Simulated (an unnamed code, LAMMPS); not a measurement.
# A ladder of settings on amorphous polyacrylonitrile (as short chains C14N4H18) at 360 K (108 atoms)

Aim: see how far forces, energy, pressure and gap of amorphous polyacrylonitrile (as short chains C14N4H18) at 360 K (108 atoms) move when the settings change, and what each change costs. A setting counts as converged where the r.m.s. difference of forces stays under 1 % of the r.m.s. force.

Calculated with the unnamed code; Kohn-Sham DFT, PBE+D4, PAW (set soft_2), plane waves.

## (1) Set-up

The cell holds 108 atoms: 42 C, 12 N and 54 H. Its edges and angles: a = 10.346 Å, b = 10.346 Å, c = 10.346 Å, α = 90.0°, β = 90.0°, γ = 90.0°. 3 polyacrylonitrile chains of 4 units with methyl end groups placed at random, at 1.09 g/cm³; overlaps pushed apart, then 20 ps at 800 K with MMFF94 bonds, angles, torsions, charges and radii (Halgren, J. Comput. Chem. 17, 490 (1996)) in harmonic and 12-6 forms. Snapshot after 30 ps at 360 K and fixed volume.

Before any run, some limits are plain. The network of contacts between molecules at the start is that of the classical potential that made the cell, and needn't be the one that DFT or experiment would give. The density was typed from a rule of thumb and may lie off the real one at this temperature. Sampling is at Γ alone, for a cell whose shortest periodic width is 10 Å.

## (2) Making the structure

A classical potential makes the cell, at a small fraction of what the same run would cost in DFT.

This step: classical MD, MMFF94 bonds, angles, torsions, charges and radii (Halgren, J. Comput. Chem. 17, 490 (1996)) in harmonic and 12-6 forms; charges of ions scaled by 0.8 (LAMMPS 22 Jul 2025 - Update 4).

in.lmp reads:

```
# amorphous polyacrylonitrile
units real
atom_style full
boundary p p p
bond_style harmonic
angle_style harmonic
dihedral_style opls
improper_style harmonic
special_bonds lj 0 0 0.5 coul 0 0 0.75
read_data data.lmp
neigh_modify delay 0 every 1 check yes one 4000
comm_modify cutoff 12.0
timestep 0.5
thermo_style custom step time temp pe press density
thermo_modify norm yes
# push overlapping molecules apart
pair_style soft 2.6
pair_coeff * * 0.0
variable a equal ramp(1,60)
fix ad all adapt 1 pair soft a * * v_a
velocity all create 800 652225 mom yes dist gaussian
fix lim all nve/limit 0.03
fix lan all langevin 800 800 50 652226 zero yes
thermo 1000
run 3000 post no
unfix ad
pair_style lj/cut/coul/long 9.0
pair_modify mix arithmetic tail yes
pair_coeff 1 1 0.0678 3.3680   # C
pair_coeff 2 2 0.0678 3.5530   # C
pair_coeff 3 3 0.0721 3.3270   # N
pair_coeff 4 4 0.0216 2.5400   # H
kspace_style pppm 1.0e-4
thermo 100
# [... 16 lines left out ...]
compute msd all msd com yes
thermo 7500
fix md all nvt temp 360 360 100
run 30000 post no
print "== T360: mean square displacement over the hold $(c_msd[4]:%.2f) A^2"
unfix md
uncompute msd
write_dump all custom T360.dump id type xs ys zs modify sort id
```

The run is started by

```sh
> lmp -in in.lmp -log none -nocite
```

Numbers of over 12 decimals in the logs are rounded to 6 here.

The log of the run:

```text
LAMMPS (22 Jul 2025 - Update 4)
Reading data file ...
  orthogonal box = (0 0 0) to (10.34621 10.34621 10.34621)
  108 atoms
  orthogonal box = (0 0 0) to (10.34621 10.34621 10.34621)
  105 bonds
  192 angles
  243 dihedrals
   Step          Time           Temp          PotEng         Press         Density
         0   0              800            0.6328071     -10494.145      1.0899999
      1000   500            585.61407      2.4573994      20899.642      1.0899999
      2000   1000           587.37947      2.7454456      24845.769      1.0899999
      3000   1500           654.41484      2.6269611      50493.382      1.0899999
WARNING: Bond/angle/dihedral extent > half of periodic box length
PPPM initialization ...
  G vector (1/distance) = 0.27641437
  grid = 5 5 5
  estimated relative force accuracy = 3.2083384e-05
WARNING: Bond/angle/dihedral extent > half of periodic box length
   Step          Time           Temp          PotEng         Press         Density
      3000   1500           654.41484      2.674263       53298.265      1.0899999
      3100   1550           654.41484     -0.60012057     18788.303      1.0899999
[... 14 lines left out ...]
WARNING: Bond/angle/dihedral extent > half of periodic box length
   Step          Time           Temp          PotEng         Press         Density
      2000   1000           667.876        1.4135706      5187.3811      1.0899999
[... 5 lines left out ...]
WARNING: Bond/angle/dihedral extent > half of periodic box length
WARNING: Bond/angle/dihedral extent > half of periodic box length
   Step          Time           Temp          PotEng         Press         Density
[... 4 lines left out ...]
WARNING: Bond/angle/dihedral extent > half of periodic box length
WARNING: Bond/angle/dihedral extent > half of periodic box length
   Step          Time           Temp          PotEng         Press         Density
[... 2 lines left out ...]
     52500   51500          356.80016     -0.022673292    3527.6586      1.0899999
     60000   59000          396.00357      0.14108232     27520.655      1.0899999
     67500   66500          341.34997      0.10904148     20338.077      1.0899999
     72000   71000          331.04009      0.065199611   -2345.8643      1.0899999
WARNING: Bond/angle/dihedral extent > half of periodic box length
== T360: mean square displacement over the hold 0.70 A^2
```

The input also reads data.lmp (atoms, bonds and types; not printed here).

## (3) Plane-wave single point

The first run fixes the reference, at a cutoff of 420 eV.

input.yaml reads:

```yaml
crystal:
  lattice:
    - [10.34621, 0.0, 0.0]
    - [0.0, 10.34621, 0.0]
    - [0.0, 0.0, 10.34621]
  atoms:
    - { symbol: C, position: [0.29437, 0.84302, 0.92806] }
    - { symbol: C, position: [0.23245, 0.87163, 0.05946] }
    - { symbol: C, position: [0.1596, 0.74777, 0.11587] }
    - { symbol: C, position: [0.24125, 0.67466, 0.20964] }
    - { symbol: "N", position: [0.31842, 0.63169, 0.2732] }
    - { symbol: C, position: [0.03895, 0.79598, 0.17901] }
    - { symbol: C, position: [0.9358, 0.83356, 0.07671] }
    - { symbol: C, position: [0.8923, 0.96998, 0.10923] }
    - { symbol: "N", position: [0.85146, 0.06772, 0.14753] }
    - { symbol: C, position: [0.81622, 0.74732, 0.10289] }
    - { symbol: C, position: [0.73874, 0.71776, 0.98262] }
    - { symbol: C, position: [0.81826, 0.63532, 0.89845] }
    - { symbol: "N", position: [0.89002, 0.58698, 0.82095] }
    - { symbol: C, position: [0.60989, 0.64896, 0.02102] }
    - { symbol: C, position: [0.59368, 0.55472, 0.1305] }
    - { symbol: C, position: [0.61832, 0.61596, 0.25177] }
    - { symbol: "N", position: [0.64305, 0.66631, 0.35] }
    - { symbol: C, position: [0.68158, 0.43535, 0.10987] }
    - { symbol: H, position: [0.32577, 0.92933, 0.87666] }
    - { symbol: H, position: [0.38184, 0.78058, 0.92939] }
    - { symbol: H, position: [0.22738, 0.79199, 0.86314] }
    - { symbol: H, position: [0.30686, 0.89932, 0.12581] }
    - { symbol: H, position: [0.16181, 0.95598, 0.05137] }
    - { symbol: H, position: [0.13358, 0.67766, 0.03792] }
    - { symbol: H, position: [0.98083, 0.72774, 0.24286] }
    - { symbol: H, position: [0.07633, 0.88172, 0.23304] }
    - { symbol: H, position: [0.97004, 0.83327, 0.97837] }
    - { symbol: H, position: [0.84864, 0.65263, 0.14437] }
    - { symbol: H, position: [0.74996, 0.78651, 0.17573] }
    - { symbol: H, position: [0.72055, 0.80698, 0.92934] }
    - { symbol: H, position: [0.59054, 0.58859, 0.93525] }
    - { symbol: H, position: [0.53407, 0.71597, 0.03129] }
    - { symbol: H, position: [0.49736, 0.51919, 0.10941] }
    - { symbol: H, position: [0.66771, 0.35528, 0.17252] }
    - { symbol: H, position: [0.78016, 0.46958, 0.12003] }
    - { symbol: H, position: [0.67757, 0.39854, 0.01062] }
    - { symbol: C, position: [0.94406, 0.6132, 0.49456] }
    - { symbol: C, position: [0.92878, 0.48768, 0.42478] }
    - { symbol: C, position: [0.85513, 0.38373, 0.50445] }
    - { symbol: C, position: [0.71585, 0.40352, 0.48108] }
    - { symbol: "N", position: [0.60366, 0.41601, 0.47244] }
    - { symbol: C, position: [0.88545, 0.24226, 0.46736] }
    - { symbol: C, position: [0.81408, 0.1362, 0.54307] }
    - { symbol: C, position: [0.87073, 0.01039, 0.5095] }
    - { symbol: "N", position: [0.93597, 0.92808, 0.46794] }
    - { symbol: C, position: [0.81327, 0.14941, 0.68797] }
    - { symbol: C, position: [0.94854, 0.17879, 0.74561] }
    - { symbol: C, position: [0.01257, 0.05861, 0.76554] }
    - { symbol: "N", position: [0.06047, 0.96072, 0.78594] }
    - { symbol: C, position: [0.9324, 0.26331, 0.86145] }
    - { symbol: C, position: [0.05653, 0.33682, 0.9] }
    - { symbol: C, position: [0.04098, 0.39764, 0.02732] }
    - { symbol: "N", position: [0.03233, 0.43874, 0.13128] }
    - { symbol: C, position: [0.18544, 0.26202, 0.90557] }
    - { symbol: H, position: [0.96332, 0.5983, 0.59518] }
    - { symbol: H, position: [0.84823, 0.67029, 0.48996] }
    - { symbol: H, position: [0.01565, 0.68477, 0.45749] }
    - { symbol: H, position: [0.01638, 0.44661, 0.38353] }
    - { symbol: H, position: [0.87748, 0.51942, 0.34172] }
    - { symbol: H, position: [0.87731, 0.39022, 0.60919] }
    - { symbol: H, position: [0.99737, 0.23639, 0.47385] }
    - { symbol: H, position: [0.85615, 0.21795, 0.3698] }
    - { symbol: H, position: [0.71359, 0.13218, 0.51225] }
    - { symbol: H, position: [0.75688, 0.07757, 0.7342] }
    - { symbol: H, position: [0.75601, 0.2362, 0.70101] }
    - { symbol: H, position: [0.00931, 0.23349, 0.67517] }
    - { symbol: H, position: [0.8806, 0.21323, 0.94166] }
    - { symbol: H, position: [0.86106, 0.34376, 0.83822] }
    - { symbol: H, position: [0.08161, 0.41187, 0.8338] }
    - { symbol: H, position: [0.17423, 0.18443, 0.97457] }
    - { symbol: H, position: [0.22901, 0.2313, 0.81613] }
    - { symbol: H, position: [0.2584, 0.32646, 0.95322] }
    - { symbol: C, position: [0.48716, 0.41807, 0.75134] }
    - { symbol: C, position: [0.42897, 0.54756, 0.73191] }
    - { symbol: C, position: [0.35719, 0.55835, 0.6036] }
    - { symbol: C, position: [0.24696, 0.47472, 0.59978] }
    - { symbol: "N", position: [0.16146, 0.39872, 0.59453] }
    - { symbol: C, position: [0.30739, 0.69916, 0.57819] }
    [... 24 atom lines left out ...]
    - { symbol: H, position: [0.3006, 0.15215, 0.54941] }
    - { symbol: H, position: [0.43787, 0.23562, 0.46883] }
    - { symbol: H, position: [0.22782, 0.29765, 0.39504] }
    - { symbol: H, position: [0.1339, 0.09636, 0.40196] }
    - { symbol: H, position: [0.09216, 0.16544, 0.2428] }
    - { symbol: H, position: [0.19342, 0.03384, 0.27015] }
kpoints:
  mp_grid: { grid: [1, 1, 1] }
hamiltonian:
  xc: pbe
  dispersion: d4
scf:
  occupations: { method: fermi_dirac, width: 0.025 }
output:
  forces: true
  stress: true
  populations: intrinsic
  dos:
    method: { smearing: { sigma: 0.1 } }
    de: 0.1
    projected: { site_lists: { C: [C], H: [H], "N": ["N"] } }
  eigenvalues: true
  write_density: true
  write_potential: true
  volumetric_format: npy
  elf: true
```

The run is started by

```sh
> dft run input.yaml --threads 4 --pin off --max-ram 8192MiB --backend cpu --events-out ev --progress --plain --runs-dir out
```

The log of the run:

```text
Engine: dft, aarch64-unknown-linux-gnu
Pseudopotentials: kind: paw
Pseudopotential: C, paw, valence charge 4, recommended cutoff 420 eV (normal), C.paw
Pseudopotential: N, paw, valence charge 5, recommended cutoff 420 eV (normal), N.paw
Pseudopotential: H, paw, valence charge 1, recommended cutoff 420 eV (normal), H.paw
Functional definition: PBE
  parameter kappa = 0.804
  parameter beta = 0.066725
  exchange = pbe_x(kappa = kappa, mu = beta*pi^2/3)
  correlation = pbe_c(beta = beta)
Crystal: 108 atoms, lattice volume = 1107.500 Å³
Basis set: ecut = 420 eV, 21631 PW (Γ), exchange–correlation on 144×144×144 points (8 copies of the dense FFT grid, shifted against one another)
Bands: 249, of which v1, the nominal top of the filled ones, is band 141 counted from 1 (140 counted from 0)
Symmetry: 1 space group operations
Space group: P1 (ITA 1), of the structure as read, at distance tolerance 1.0e-4 Å
k-points: 1
Non-local potential: C, projectors of the file, l = 0: 2, l = 1: 2, l = 2: 1
Non-local potential: N, projectors of the file, l = 0: 2, l = 1: 2, l = 2: 1
Non-local potential: H, projectors of the file, l = 0: 2, l = 1: 1
PAW form: soft (Blöchl's): semilocal exchange-correlation on the pseudo side does not see the compensation charge
PAW one-centre angular grid: C, 110 points (default); XC on 64 Gauss nodes
PAW one-centre angular grid: N, 110 points (default); XC on 64 Gauss nodes
PAW one-centre angular grid: H, 110 points (default); XC on 64 Gauss nodes
Initial density: superposition of atomic densities (neutral atoms: chi_scale 0, normalization atom), corrected by the library's trained network
Initial wavefunctions: pseudopotential atomic-orbital guess
Functional: x = pbe(κ = 0.804, μ = 0.219515), c = pbe(β = 0.066725)
SCF iter   1: F=—  HF=-16005.924917 eV  |F-HF|=—  |Δ(HF+E_count)|=         —  Δρ=5.17e-3  dr2=4.47e-1  ethr=1.77e-3  ⟨swp⟩=6.0  Hψ=1151  notcnv=0  defer=32
preconditioner: auto → Resta (q_TF=auto, 2.172 Å⁻¹)  ε∞=2.6  [insulator: Δε(μ)=5.907 eV  Ē_g=15.036 eV  σ=0.025 eV  W_gap=1.00  n_scr=178 (ndim 8)  ℏωp=18.7 eV  f_vac=0.184  D(μ)=0.00/eV (n_scr^D=0)  ε∞_Penn≈2.6]
SCF iter   2: F=—  HF=-16005.888197 eV  |F-HF|=—  |Δ(HF+E_count)|=   3.67e-2  Δρ=2.86e-3  dr2=9.80e-2  ethr=1.58e-4  ⟨swp⟩=2.0  Hψ=430  notcnv=0  defer=103
SCF iter   3: F=—  HF=-16005.886926 eV  |F-HF|=—  |Δ(HF+E_count)|=   1.27e-3  Δρ=1.47e-3  dr2=3.14e-2  ethr=3.47e-5  ⟨swp⟩=3.0  Hψ=291  notcnv=0  defer=103
SCF iter   4: F=—  HF=-16005.888087 eV  |F-HF|=—  |Δ(HF+E_count)|=   1.16e-3  Δρ=4.68e-4  dr2=3.30e-3  ethr=1.11e-5  ⟨swp⟩=2.0  Hψ=289  notcnv=0  defer=103
SCF iter   5: F=—  HF=-16005.888604 eV  |F-HF|=—  |Δ(HF+E_count)|=   5.16e-4  Δρ=2.12e-4  dr2=6.06e-4  ethr=1.17e-6  ⟨swp⟩=2.0  Hψ=286  notcnv=0  defer=103
SCF iter   6: F=—  HF=-16005.888680 eV  |F-HF|=—  |Δ(HF+E_count)|=   7.64e-5  Δρ=1.41e-4  dr2=2.69e-4  ethr=2.15e-7  ⟨swp⟩=2.0  Hψ=287  notcnv=0  defer=103
SCF iter   7: F=—  HF=-16005.888642 eV  |F-HF|=—  |Δ(HF+E_count)|=   3.82e-5  Δρ=2.95e-5  dr2=1.12e-5  ethr=9.56e-8  ⟨swp⟩=2.0  Hψ=282  notcnv=0  defer=103
SCF iter   8: F=—  HF=-16005.889717 eV  |F-HF|=—  |Δ(HF+E_count)|=   1.08e-3  Δρ=2.26e-5  dr2=6.78e-6  ethr=3.97e-9  ⟨swp⟩=2.0  Hψ=386  notcnv=0  defer=103
SCF iter   9: F=—  HF=-16005.889716 eV  |F-HF|=—  |Δ(HF+E_count)|=   6.21e-7  Δρ=5.55e-6  dr2=3.22e-7  ethr=2.41e-9  ⟨swp⟩=2.0  Hψ=283  notcnv=0  defer=103
SCF iter  10: F=-16005.889716 eV  HF=-16005.889716 eV  |F-HF|=3.17e-9  |Δ(HF+E_count)|=   2.19e-7  Δρ=2.10e-6  dr2=5.64e-8  ethr=3.55e-11  ⟨swp⟩=20.0  Hψ=2064  notcnv=0
SCF 1 converged in 10 iterations: F = -16005.889716 eV  dr2 = 5.64e-8
  greatest PAW one-centre occupation: 0.846 electrons in one spin orbital (limit 2), on the N atom at site 4 (counted from 0), in its partial waves of l = 0
WARN: The input density's exchange-correlation potential varies sharply where the density is thin. Do not read a vacuum level from v_tot or v_xc, or from such a field of the output density. On a cell that repeats whose density bears no net charge and no dipole along the vacuum's axis use v_es (v_loc + v_h of the components); [...]
SCF converged after 10 iterations
Free energy (F): -16005.889716 eV
Harris-Foulkes:  -16005.889716 eV  (|F-HF|=3.17e-9)
Internal energy: -16005.889716 eV  (E = F + TS)
E sigma→0 (E₀):  -16005.889716 eV
Fermi energy:    1.240950 eV
--- Per-component energies (eV) ---
  E_band       = -2004.258878
  E_kinetic    = 6083.085516
  E_local      = -17374.769777  (includes V_loc(G=0)·N_el)
  E_nonlocal   = 1812.024811
  E_hartree    = 6017.524232
  E_xc         = -3201.016312
  E_vxc        = -4005.796013  (∫ρ·V_xc dr)
  E_paw        = -5730.532230  (= ΣΔE_a)
  E_vpaw       = -553.779908  (= ΣTr[D̂ρ^β])
  E_aug_tail   = -0.072571  (compensation charges beyond the density's cutoff)
  E_ewald      = -3605.878699
  E_disp       = -6.254686  (pairwise vdW)
  E_smearing   = -0.000000  (= −TS)
  E_closure    = 0.000000  (closes the sum)
  Σ components = -16005.889716   (vs F -16005.889716, Δ=0.00e0)
--- Forces (eV/Å), atoms counted from 1 ---
  atom   1  C      0.28137416    -0.61861362    -0.34781805
  atom   2  C     -0.72795355    -0.71265038    -1.02792145
  atom   3  C      0.70150581    -0.71767627    -0.32452726
  atom   4  C     -3.10814047     2.71164923    -3.69141355
  atom   5  N      2.95077479    -2.03830335     2.89477185
  atom   6  C     -0.90709843     0.33642069     1.04454427
  atom   7  C     -1.13828658     1.78939461     2.10848661
  atom   8  C      0.11502178    -0.88057648    -0.29978861
  atom   9  N      0.27743520    -0.07974829    -0.26448344
  atom  10  C      0.47922693    -0.61995690    -0.07758358
  atom  11  C     -0.11602124    -1.04072017     0.81630542
  atom  12  C      2.24597705    -0.83076993    -2.93084522
  atom  13  N     -2.42552315     1.25744146     2.73996966
  atom  14  C      0.78754201    -0.49998079    -2.30052398
[...]
atom 107  H     -0.17796132     0.28581937     0.19983455
  atom 108  H      0.93631693    -1.15232787    -1.04830771
  max |Σ_I F_I| component: 9.67e-5 eV/Å
--- Stress (GPa, compression-positive) ---
        0.363689      -1.157744       0.754615
       -1.157744       1.212276      -1.198042
        0.754615      -1.198042       2.104053
  P = ⅓ Tr σ = 1.2267 GPa (12.267 kbar)
--- Band table (eV) ---
  k-point 0: bands = ["-17.5625", "-17.5429", "-17.4413", "-17.3429", [... 233 levels ...], "10.6615", "10.6846", "10.7188", "10.8791", "10.8995", "10.9617", "10.9775", "11.0136", "11.1467", "11.1967", "11.2666", "11.3306"]
--- intrinsic populations: 108 sites ---
  site symbol       q [e]
     0      C      4.5021
     1      C      4.2959
     2      C      4.1719
[...]
107      H      0.8314
  spilling = 0.000000 (of n_electrons = 282.000000)
```

It took 11 s on 4 threads of Arm Neoverse V2, shared host; peak memory 1.1 GiB.

The program notes that the exchange-correlation potential is rough where the density is thin.

The run gave:

```yaml
free_energy: -16005.8897 eV
free_energy_per_atom: -148.2027 eV/atom
scf_cycles: 10
pressure: 1.227 GPa
r_m_s_force_component: 0.9715 eV/Å
longest_force: 5.535 eV/Å
fermi_energy: 1.241 eV
spacing_of_highest_filled_and_lowest_empty_level: 5.701 eV
```

The r.m.s. force component of 0.97 eV/Å and the pressure of 1.2 GPa set the scale for the differences below.

(Part 1 of 3 ends here.)

[Logs are printed without paths, hosts, clocks, repeated set-up lines and the standing remarks that a program may print on its own settings, such as how far it seeks lower states.]

[Hosts, paths, dates, database ids (printed as entryN), source tags and the programs' standing remarks are cut or masked in the printed files.]

[The MMFF94 radii named for the starting cell were scaled by 0.96; in molecules described by MMFF94, hydrogen bound to N, O or S took a small fixed 12-6 site in their place.]
